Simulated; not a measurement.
## K_Al (0) in a 56-atom cell of SrAl2S4 (Cccm)

Wanted: the geometry of K_Al at charge 0 in SrAl2S4 (Cccm), and the states that it brings. We take a cell of 56 host atoms with 1 Al taken out and 1 K put in.

Calculated with an electronic-structure code; plane-wave PAW DFT, PBEsol; relaxation and single points of a defect supercell.

**1. The structure**

The cell holds 56 atoms: 8 Sr, 15 Al, 1 K and 32 S. Its edges and angles: a = 14.695 Å, b = 11.978 Å, c = 11.937 Å, α = 75.8°, β = 52.2°, γ = 52.0°. It derives from SrAl2S4 (space group Cccm). Nearest the centre at fractional (0.619, 0.381, 0.620): K12 at 0.00 Å, S31 at 2.25 Å, S54 at 2.27 Å, S48 at 2.27 Å, S28 at 2.29 Å, Al14 at 2.95 Å, Al15 at 2.98 Å, S26 at 3.71 Å.

Known beforehand: the electronic dielectric constant, (5.15, 4.65, 4.64), and the static one, (9.32, 8.46, 7.92), from a response run on this crystal (DFPT, PBEsol) at that run's own cell.

The cell's shortest repeat is 11.8 Å.

**2. Geometry, PBEsol**

Each atom starts 0.05 Å or so off its site in a random direction: a symmetric start keeps its symmetry, and would miss off-centre moves and Jahn–Teller distortions. Forces are taken at one point at (¼, ¼, ¼).

Input file q0.relax/input.yaml:

```yaml
crystal:
  lattice:
    - [0.0, 10.36681709, 10.41477452]
    - [5.91708563, 0.0, 10.41477452]
    - [5.91708563, 10.36681709, 0.0]
  atoms:
    - { symbol: Sr, position: [0.375, 0.875, 0.125] }
    - { symbol: Sr, position: [0.375, 0.875, 0.625] }
    - { symbol: Sr, position: [0.875, 0.375, 0.125] }
    - { symbol: Sr, position: [0.875, 0.375, 0.625] }
    - { symbol: Sr, position: [0.125, 0.625, 0.375] }
    - { symbol: Sr, position: [0.125, 0.625, 0.875] }
    - { symbol: Sr, position: [0.625, 0.125, 0.375] }
    - { symbol: Sr, position: [0.625, 0.125, 0.875] }
    - { symbol: Al, position: [0.11860939, 0.88139061, 0.11981368] }
    - { symbol: Al, position: [0.11860939, 0.88139061, 0.61981368] }
    - { symbol: Al, position: [0.61860939, 0.38139061, 0.11981368] }
    - { symbol: Al, position: [0.61860939, 0.38139061, 0.61981368] }
    - { symbol: Al, position: [0.38139061, 0.61860939, 0.38018632] }
    - { symbol: Al, position: [0.38139061, 0.61860939, 0.88018632] }
    - { symbol: Al, position: [0.88139061, 0.11860939, 0.38018632] }
    - { symbol: Al, position: [0.88139061, 0.11860939, 0.88018632] }
    - { symbol: Al, position: [0.36981368, 0.13018632, 0.36860939] }
    - { symbol: Al, position: [0.36981368, 0.13018632, 0.86860939] }
    - { symbol: Al, position: [0.86981368, 0.63018632, 0.36860939] }
    - { symbol: Al, position: [0.86981368, 0.63018632, 0.86860939] }
    - { symbol: Al, position: [0.13018632, 0.36981368, 0.13139061] }
    - { symbol: Al, position: [0.13018632, 0.36981368, 0.63139061] }
    - { symbol: Al, position: [0.63018632, 0.86981368, 0.13139061] }
    - { symbol: Al, position: [0.63018632, 0.86981368, 0.63139061] }
    - { symbol: S, position: [0.32363615, 0.67636385, 0.09106717] }
    - { symbol: S, position: [0.32363615, 0.67636385, 0.59106717] }
    - { symbol: S, position: [0.82363615, 0.17636385, 0.09106717] }
    - { symbol: S, position: [0.82363615, 0.17636385, 0.59106717] }
    - { symbol: S, position: [0.17636385, 0.82363615, 0.40893283] }
    - { symbol: S, position: [0.17636385, 0.82363615, 0.90893283] }
    - { symbol: S, position: [0.67636385, 0.32363615, 0.40893283] }
    - { symbol: S, position: [0.67636385, 0.32363615, 0.90893283] }
    - { symbol: S, position: [0.34106717, 0.15893283, 0.07363615] }
    - { symbol: S, position: [0.34106717, 0.15893283, 0.57363615] }
    - { symbol: S, position: [0.84106717, 0.65893283, 0.07363615] }
    - { symbol: S, position: [0.84106717, 0.65893283, 0.57363615] }
    - { symbol: S, position: [0.15893283, 0.34106717, 0.42636385] }
    - { symbol: S, position: [0.15893283, 0.34106717, 0.92636385] }
    - { symbol: S, position: [0.65893283, 0.84106717, 0.42636385] }
    - { symbol: S, position: [0.65893283, 0.84106717, 0.92636385] }
    - { symbol: S, position: [0.41743096, 0.91743096, 0.33256904] }
    - { symbol: S, position: [0.41743096, 0.91743096, 0.83256904] }
    - { symbol: S, position: [0.91743096, 0.41743096, 0.33256904] }
    - { symbol: S, position: [0.91743096, 0.41743096, 0.83256904] }
    - { symbol: S, position: [0.08256904, 0.08256904, 0.16743096] }
    - { symbol: S, position: [0.08256904, 0.08256904, 0.66743096] }
    - { symbol: S, position: [0.58256904, 0.58256904, 0.16743096] }
    - { symbol: S, position: [0.58256904, 0.58256904, 0.66743096] }
    - { symbol: S, position: [0.08256904, 0.58256904, 0.16743096] }
    - { symbol: S, position: [0.08256904, 0.58256904, 0.66743096] }
    - { symbol: S, position: [0.58256904, 0.08256904, 0.16743096] }
    - { symbol: S, position: [0.58256904, 0.08256904, 0.66743096] }
    - { symbol: S, position: [0.41743096, 0.41743096, 0.33256904] }
    - { symbol: S, position: [0.41743096, 0.41743096, 0.83256904] }
    - { symbol: S, position: [0.91743096, 0.91743096, 0.33256904] }
    - { symbol: S, position: [0.91743096, 0.91743096, 0.83256904] }
  supercell: [1, 1, 1]
  defects: [{ substitution: { at: 11, symbol: K } }]
basis:
  ecutwfc: 420
  xc_grid: 2
hamiltonian:
  xc: pbesol
kpoints:
  mp_grid: { grid: [1, 1, 1], shift: [0.25, 0.25, 0.25] }
scf:
  occupations: { method: fixed }
  max_iter: 60
output:
  forces: true
  charged_corrections: { epsilon: [5.15, 4.65, 4.64], static_epsilon: [9.32, 8.46, 7.92] }
relax:
  f_tol: 0.02
  max_steps: 80
  random_displacement: { amplitude: 0.05, seed: 8577 }
checkpoint:
  write: "../q0.relax.run"
  compress: false
  write_wavefunctions: true
  write_every: 100000
```

Launch:

```console
$ dft run input.yaml --threads 4 --pin off --max-ram 7536MiB --backend cpu --events-out ev --progress --plain --runs-dir out
```

Numbers of over 12 decimals in the logs are rounded to 6 here.

Output:

```text
[... repeated set-up lines and file paths are left out, and long positions are rounded to six places ...]
Engine: dft, aarch64-unknown-linux-gnu
Pseudopotentials: kind: paw
Pseudopotential: Sr, paw, valence charge 10, recommended cutoff 420 eV (normal), Sr.paw
Pseudopotential: Al, paw, valence charge 3, recommended cutoff 420 eV (normal), Al.paw
Pseudopotential: K, paw, valence charge 9, recommended cutoff 420 eV (normal), K.paw
Pseudopotential: S, paw, valence charge 6, recommended cutoff 420 eV (normal), S.paw
Functional definition: PBEsol
  exchange = pbesol_x
  correlation = pbesol_c
Crystal: 56 atoms, lattice volume = 1277.713 Å³
Basis set: ecut = 420 eV, 24919 PW (Γ), exchange–correlation on 200×162×160 points (8 copies of the dense FFT grid, shifted against one another)
Bands: 219, of which v1, the nominal top of the filled ones, is band 163 counted from 1 (162 counted from 0)
Symmetry: 1 space group operations
k-points: 1
Non-local potential: Sr, projectors of the file, l = 0: 3, l = 1: 2, l = 2: 2
Non-local potential: Al, projectors of the file, l = 0: 2, l = 1: 2, l = 2: 1
Non-local potential: K, projectors of the file, l = 0: 3, l = 1: 2, l = 2: 2
Non-local potential: S, projectors of the file, l = 0: 2, l = 1: 2, l = 2: 2
PAW form: soft (Blöchl's): semilocal exchange-correlation on the pseudo side does not see the compensation charge
PAW frozen core: Sr, regenerated for the run's functional, and the local potential with it (the file was generated under x = pbe(κ = 0.804, μ = 0.219515), c = pbe(β = 0.066725))
PAW frozen core: Al, regenerated for the run's functional, and the local potential with it (the file was generated under x = pbe(κ = 0.804, μ = 0.219515), c = pbe(β = 0.066725))
PAW frozen core: K, regenerated for the run's functional, and the local potential with it (the file was generated under x = pbe(κ = 0.804, μ = 0.219515), c = pbe(β = 0.066725))
PAW frozen core: S, regenerated for the run's functional, and the local potential with it (the file was generated under x = pbe(κ = 0.804, μ = 0.219515), c = pbe(β = 0.066725))
PAW one-centre angular grid: Sr, 110 points (default); XC on 64 Gauss nodes
PAW one-centre angular grid: Al, 110 points (default); XC on 64 Gauss nodes
PAW one-centre angular grid: K, 110 points (default); XC on 64 Gauss nodes
PAW one-centre angular grid: S, 110 points (default); XC on 64 Gauss nodes
Initial density: superposition of atomic densities (neutral atoms: chi_scale 0, normalization atom), corrected by the library's trained network
Initial wavefunctions: pseudopotential atomic-orbital guess
Functional: x = pbesol(κ = 0.804, μ = 0.123457), c = pbesol(β = 0.046)
SCF iter   1: F=—  HF=-65712.082105 eV  |F-HF|=—  |Δ(HF+E_count)|=         —  Δρ=8.83e-3  dr2=3.06e0  ethr=1.77e-3  ⟨swp⟩=7.0  Hψ=798  notcnv=0  defer=54
[...]
SCF 1 converged in 15 iterations: F = -65711.467639 eV  dr2 = 2.72e-6
[...]
relax step   1: F+E_penalty+E_count = -65711.46763911 eV  Δ(F+E_penalty+E_count) = +0.000e0 eV  max|allowed force component| = 3.897e0 eV/Å  Δτ_max = 0.0000 Å  (15 SCF iters, dr2 threshold 1.00e-5 eV, accepted)
[...]
relax step   2: F+E_penalty+E_count = -65714.17891188 eV  Δ(F+E_penalty+E_count) = -2.711e0 eV  max|allowed force component| = 2.294e0 eV/Å  Δτ_max = 0.1949 Å  (19 SCF iters, dr2 threshold 1.00e-4 eV, accepted)
[...]
relax step   4: F+E_penalty+E_count = -65716.10588635 eV  Δ(F+E_penalty+E_count) = -5.911e-1 eV  max|allowed force component| = 5.435e-1 eV/Å  Δτ_max = 0.1948 Å  (41 SCF iters, dr2 threshold 1.00e-4 eV, accepted)
[...]
Step failed. What follows is not a result of the run: it is the report of the last solve that finished, which converged after 41 SCF iterations.
Free energy (F): -65716.105886 eV
Harris-Foulkes:  -65716.105934 eV  (|F-HF|=4.80e-5)
Internal energy: -65716.105886 eV  (E = F + TS)
E sigma→0 (E₀):  -65716.105886 eV
Fermi energy:    4.824910 eV
--- Per-component energies (eV) ---
  E_band       = -1044.493478
  E_kinetic    = 6018.803566
  E_local      = -10800.604138  (includes V_loc(G=0)·N_el)
  E_nonlocal   = 2708.120057
  E_hartree    = 3163.095368
  E_xc         = -5196.337018
  E_vxc        = -4718.596458  (∫ρ·V_xc dr)
  E_paw        = -47434.778883  (= ΣΔE_a)
  E_vpaw       = -578.425599  (= ΣTr[D̂ρ^β])
  E_aug_tail   = -0.000001  (compensation charges beyond the density's cutoff)
  E_ewald      = -14177.856966
  E_core_change = 3.452128  (= ΣΔE_core)
  E_smearing   = -0.000000  (= −TS)
  E_closure    = 0.000000  (closes the sum)
  Σ components = -65716.105886   (vs F -65716.105886, Δ=0.00e0)
--- Forces (eV/Å), atoms counted from 1 ---
  atom   1  Sr     0.02760509    -0.02190186    -0.01333642
  atom   2  Sr     0.05518759     0.02078793    -0.02310026
  [... 1 atom left out ...]
  atom   4  Sr    -0.06267283    -0.06108196    -0.09917759
  [... 3 atoms left out ...]
  atom   8  Sr    -0.00453653    -0.11377666     0.08431070
  [... 3 atoms left out ...]
  atom  12  K      0.02079857    -0.54079604     0.02752768
  [... 1 atom left out ...]
  atom  14  Al    -0.07748161     0.09026643    -0.02429829
  atom  15  Al     0.05750971     0.37346713     0.00667209
  [... 10 atoms left out ...]
  atom  26  S      0.01114687     0.05413120     0.02289552
  [... 1 atom left out ...]
  atom  28  S     -0.07441651    -0.12135969     0.04559541
  [... 2 atoms left out ...]
  atom  31  S     -0.54352026    -0.13805250     0.01708048
  [... 16 atoms left out ...]
  atom  48  S      0.25338045     0.21415611     0.00236076
  [... 5 atoms left out ...]
  atom  54  S      0.17077264     0.18190411     0.03899033
  [... 2 atoms left out ...]
  max |Σ_I F_I| component: 2.14e-3 eV/Å
--- Band table (eV) ---
  k-point 0: bands = ["-28.9783", "-28.9556", "-28.9481", "-28.9408", [... 211 left out ...] "10.8610", "10.9361", "10.9704", "11.0452"]
End of that report.
Error: did not converge after 60 iterations: dr2 = 3.41e-2 (threshold 6.79e-5), under the density mixer `msr1`, which `scf.mixing.algorithm: auto` chose by the deck's other keys (type `scf.mixing.algorithm: msr1` to keep it); [...]
```

The job ended after 2.1 min (4 threads of Arm Neoverse V1, shared host; peak memory 1.7 GiB).

No converged result was reached; the numbers in the log don't describe the system.

The program's message: “Error: did not converge after 60 iterations: dr2 = 3.41e-2 (threshold 6.79e-5), under the density mixer `msr1`, which `scf.mixing.algorithm: auto` chose by the deck's other keys (type `scf.mixing.algo …”

**3. Geometry**

Each atom starts 0.05 Å or so off its site in a random direction: a symmetric start keeps its symmetry, and would miss off-centre moves and Jahn–Teller distortions. Forces are taken at one point at (¼, ¼, ¼).

The mend: a small smearing, so that levels that cross can share an electron.

q0.relax_smeared/input.yaml, as its differences from q0.relax/input.yaml of step 2:

```diff
@@ -72,3 +72,3 @@
 scf:
-  occupations: { method: fixed }
+  occupations: { method: fermi_dirac, width: 0.01 }
   max_iter: 60
@@ -82,3 +82,3 @@
 checkpoint:
-  write: "../q0.relax.run"
+  write: "../q0.relax_smeared.run"
   compress: false
```

Output:

```text
[...]
Crystal: 56 atoms, lattice volume = 1277.713 Å³
Basis set: ecut = 420 eV, 24919 PW (Γ), exchange–correlation on 200×162×160 points (8 copies of the dense FFT grid, shifted against one another)
Bands: 219, of which v1, the nominal top of the filled ones, is band 163 counted from 1 (162 counted from 0)
Symmetry: 1 space group operations
k-points: 1
[...]
SCF iter   1: F=—  HF=-65712.082228 eV  |F-HF|=—  |Δ(HF+E_count)|=         —  Δρ=8.85e-3  dr2=3.08e0  ethr=1.77e-3  ⟨swp⟩=8.0  Hψ=1160  notcnv=0  defer=40
[...]
SCF iter  15: F=-65711.468107 eV  HF=-65711.468114 eV  |F-HF|=6.52e-6  |Δ(HF+E_count)|=   2.30e-7  Δρ=1.46e-5  dr2=7.49e-6  ethr=3.07e-9  ⟨swp⟩=3.0  Hψ=542  notcnv=0
SCF 1 converged in 15 iterations: F = -65711.468107 eV  dr2 = 7.49e-6
[...]
relax step   1: F+E_penalty+E_count = -65711.46810745 eV  Δ(F+E_penalty+E_count) = +0.000e0 eV  max|allowed force component| = 3.898e0 eV/Å  Δτ_max = 0.0000 Å  (15 SCF iters, dr2 threshold 1.00e-5 eV, accepted)
[...]
relax step   2: F+E_penalty+E_count = -65714.18436967 eV  Δ(F+E_penalty+E_count) = -2.716e0 eV  max|allowed force component| = 2.304e0 eV/Å  Δτ_max = 0.1949 Å  (10 SCF iters, dr2 threshold 1.00e-4 eV, accepted)
relax step   3: F+E_penalty+E_count = -65715.52858783 eV  Δ(F+E_penalty+E_count) = -1.344e0 eV  max|allowed force component| = 1.142e0 eV/Å  Δτ_max = 0.1992 Å  (12 SCF iters, dr2 threshold 1.00e-4 eV, accepted)
relax step   4: F+E_penalty+E_count = -65716.12818005 eV  Δ(F+E_penalty+E_count) = -5.996e-1 eV  max|allowed force component| = 5.686e-1 eV/Å  Δτ_max = 0.1948 Å  (16 SCF iters, dr2 threshold 1.00e-4 eV, accepted)
relax step   5: F+E_penalty+E_count = -65716.39532486 eV  Δ(F+E_penalty+E_count) = -2.671e-1 eV  max|allowed force component| = 3.402e-1 eV/Å  Δτ_max = 0.1959 Å  (13 SCF iters, dr2 threshold 7.95e-5 eV, accepted)
relax step   6: F+E_penalty+E_count = -65716.60485626 eV  Δ(F+E_penalty+E_count) = -2.095e-1 eV  max|allowed force component| = 3.006e-1 eV/Å  Δτ_max = 0.1953 Å  (15 SCF iters, dr2 threshold 2.87e-5 eV, accepted)
relax step   7: F+E_penalty+E_count = -65716.79596298 eV  Δ(F+E_penalty+E_count) = -1.911e-1 eV  max|allowed force component| = 3.487e-1 eV/Å  Δτ_max = 0.1919 Å  (7 SCF iters, dr2 threshold 3.23e-5 eV, accepted)
relax step   8: F+E_penalty+E_count = -65716.36359609 eV  Δ(F+E_penalty+E_count) = +4.324e-1 eV  max|allowed force component| = 3.324e0 eV/Å  Δτ_max = 0.1972 Å  (5 SCF iters, dr2 threshold 9.49e-5 eV, rejected (line search))
relax step   9: F+E_penalty+E_count = -65716.86478610 eV  Δ(F+E_penalty+E_count) = -6.882e-2 eV  max|allowed force component| = 3.351e-1 eV/Å  Δτ_max = 0.0986 Å  (8 SCF iters, accepted)
relax step  10: F+E_penalty+E_count = -65716.89203847 eV  Δ(F+E_penalty+E_count) = -2.725e-2 eV  max|allowed force component| = 1.856e-1 eV/Å  Δτ_max = 0.0710 Å  (4 SCF iters, dr2 threshold 1.00e-4 eV, accepted)
relax step  11: F+E_penalty+E_count = -65716.90579462 eV  Δ(F+E_penalty+E_count) = -1.376e-2 eV  max|allowed force component| = 6.848e-2 eV/Å  Δτ_max = 0.0288 Å  (5 SCF iters, dr2 threshold 1.06e-5 eV, accepted)
relax step  12: F+E_penalty+E_count = -65716.90898892 eV  Δ(F+E_penalty+E_count) = -3.194e-3 eV  max|allowed force component| = 4.000e-2 eV/Å  Δτ_max = 0.0313 Å  (5 SCF iters, dr2 threshold 6.39e-7 eV, accepted)
relax step  13: F+E_penalty+E_count = -65716.90846565 eV  Δ(F+E_penalty+E_count) = +5.233e-4 eV  max|allowed force component| = 4.361e-2 eV/Å  Δτ_max = 0.0467 Å  (7 SCF iters, rejected (line search))
relax step  14: F+E_penalty+E_count = -65716.91103805 eV  Δ(F+E_penalty+E_count) = -2.049e-3 eV  max|allowed force component| = 2.711e-2 eV/Å  Δτ_max = 0.0227 Å  (7 SCF iters, accepted)
relax step  15: F+E_penalty+E_count = -65716.91484545 eV  Δ(F+E_penalty+E_count) = -3.807e-3 eV  max|allowed force component| = 3.182e-2 eV/Å  Δτ_max = 0.1000 Å  (7 SCF iters, accepted)
relax step  16: F+E_penalty+E_count = -65716.91663665 eV  Δ(F+E_penalty+E_count) = -1.791e-3 eV  max|allowed force component| = 2.485e-2 eV/Å  Δτ_max = 0.0995 Å  (7 SCF iters, dr2 threshold 4.65e-7 eV, accepted)
SCF iter   1: F=—  HF=-65716.917716 eV  |F-HF|=—  |Δ(HF+E_count)|=         —  Δρ=5.60e-4  dr2=5.75e-3  ethr=1.78e-5  ⟨swp⟩=6.0  Hψ=618  notcnv=0  defer=47
[...]
SCF iter   6: F=-65716.917149 eV  HF=-65716.917149 eV  |F-HF|=3.18e-8  |Δ(HF+E_count)|=   5.34e-7  Δρ=1.36e-6  dr2=5.19e-8  ethr=3.07e-11  ⟨swp⟩=5.0  Hψ=704  notcnv=0
SCF 17 converged in 6 iterations: F = -65716.917149 eV  dr2 = 5.19e-8
relax step  17: F+E_penalty+E_count = -65716.91714927 eV  Δ(F+E_penalty+E_count) = -5.126e-4 eV  max|allowed force component| = 1.789e-2 eV/Å  Δτ_max = 0.0367 Å  (6 SCF iters, accepted)
NSCF: frozen V_eff on 1 k-points
the band table was solved once a step of the walk had ended and its energy, with any forces and stress, was formed, with the checks that follow a solve (1087 applications of the Hamiltonian). They found nothing against the state; [...]
SCF converged after 6 iterations
Free energy (F): -65716.917149 eV
[...]
Internal energy: -65716.917149 eV  (E = F + TS)
E sigma→0 (E₀):  -65716.917149 eV
Fermi energy:    5.570714 eV
[...]
--- Forces (eV/Å), atoms counted from 1 ---
  atom   1  Sr    -0.00048212     0.00010048    -0.00240380
  atom   2  Sr     0.00162686     0.00001667    -0.00058841
  [... 1 atom left out ...]
  atom   4  Sr     0.00252560    -0.00306054    -0.00624259
  [... 3 atoms left out ...]
  atom   8  Sr     0.00578962    -0.00149401     0.00068373
  [... 3 atoms left out ...]
  atom  12  K      0.00291818     0.00176338    -0.00173607
  [... 1 atom left out ...]
  atom  14  Al    -0.01255587     0.00331698    -0.00524678
  atom  15  Al    -0.00106008    -0.01175418     0.00890406
  [... 10 atoms left out ...]
  atom  26  S     -0.01082697     0.00051636     0.00048016
  [... 1 atom left out ...]
  atom  28  S      0.00499528     0.00367058     0.00206964
  [... 2 atoms left out ...]
  atom  31  S     -0.00171260     0.01690137     0.00083108
  [... 16 atoms left out ...]
  atom  48  S      0.01098827    -0.00153480    -0.01220780
  [... 5 atoms left out ...]
  atom  54  S     -0.00058188     0.00315223     0.00840226
  [... 2 atoms left out ...]
  max |Σ_I F_I| component: 8.59e-5 eV/Å
--- Band table (eV) ---
[...]
--- Relaxed structure (17 steps of the walk, 15 accepted, 0 SCFs on fresh bases) ---
  F+E_penalty+E_count = -65716.91714927 eV   max|allowed force component| = 1.789e-2 eV/Å
  atoms:
    - { symbol: Sr, position: [0.378736, 0.875173, 0.121886] }
    - { symbol: Sr, position: [0.373707, 0.872965, 0.639679] }
    [... 1 atom left out ...]
    - { symbol: Sr, position: [0.862399, 0.378881, 0.624426] }
    [... 3 atoms left out ...]
    - { symbol: Sr, position: [0.620628, 0.137461, 0.863770] }
    [... 3 atoms left out ...]
    - { symbol: K, position: [0.582448, 0.422366, 0.569601] }
    [... 1 atom left out ...]
    - { symbol: Al, position: [0.391660, 0.607995, 0.883100] }
    - { symbol: Al, position: [0.913276, 0.086040, 0.374058] }
    [... 10 atoms left out ...]
    - { symbol: S, position: [0.317307, 0.682405, 0.595504] }
    [... 1 atom left out ...]
    - { symbol: S, position: [0.828868, 0.171018, 0.582655] }
    [... 2 atoms left out ...]
    - { symbol: S, position: [0.742973, 0.252985, 0.311568] }
    [... 16 atoms left out ...]
    - { symbol: S, position: [0.574171, 0.608189, 0.692854] }
    [... 5 atoms left out ...]
    - { symbol: S, position: [0.393515, 0.425259, 0.871396] }
    [... 2 atoms left out ...]
```

Elapsed: 3.7 min, on 4 threads; peak memory 1.9 GiB; 14 min of CPU time.

The steps of the relaxation:

```csv
step,energy less that of the first step (eV),largest force component (eV/Å)
1,0.0000,3.8983
2,-2.7163,2.3037
3,-4.0605,1.1423
4,-4.6601,0.5686
5,-4.9272,0.3402
6,-5.1367,0.3006
7,-5.3279,0.3487
8,-4.8955,3.3237
9,-5.3967,0.3351
10,-5.4239,0.1856
11,-5.4377,0.0685
12,-5.4409,0.0400
13,-5.4404,0.0436
14,-5.4429,0.0271
15,-5.4467,0.0318
16,-5.4485,0.0249
17,-5.4490,0.0179
```

Relaxation steps 8, 13 were tried and not accepted.

The atoms that moved most (Å, from the sites as typed, ahead of the random displacement, the mean shift of all atoms taken out):

```csv
atom,dx,dy,dz,length
S31,-0.998,-0.320,-0.040,1.049
K12,-0.058,-0.897,0.052,0.900
S48,0.298,0.175,0.181,0.391
S54,0.272,0.153,-0.166,0.354
Al15,-0.233,0.266,-0.005,0.353
Sr7,-0.110,-0.003,-0.251,0.274
S27,0.223,0.009,0.136,0.261
Sr3,-0.076,0.000,0.241,0.252
```

The largest force component ends at 0.0179 eV/Å, within the tolerance of 0.02 eV/Å. The energy fell by 5.45 eV, counted from the randomly displaced start.

Neighbours of K12 at the end:

```csv
atom,distance (Å)
S31,2.725
S48,2.861
S54,2.894
S26,3.003
S28,3.038
Al14,3.216
Al15,3.446
S43,3.842
```

Among the atoms that came to bonding distance: S31–S27 2.11 Å (from 3.27).

(Part 1 of 2 ends here.)

[Logs are printed without paths, hosts, clocks, repeated set-up lines and the standing remarks that a program may print on its own settings, such as how far it seeks lower states.]

[Hosts, paths, dates, database ids (printed as entryN), source tags and the programs' standing remarks are cut or masked in the printed files.]

[A defect's name tells the site on which it was built; relaxed atoms can leave that site.]

[For some hosts the program warned that the k-mesh of the response run may be too coarse for force constants and the static dielectric constant; such warnings are not shown here.]
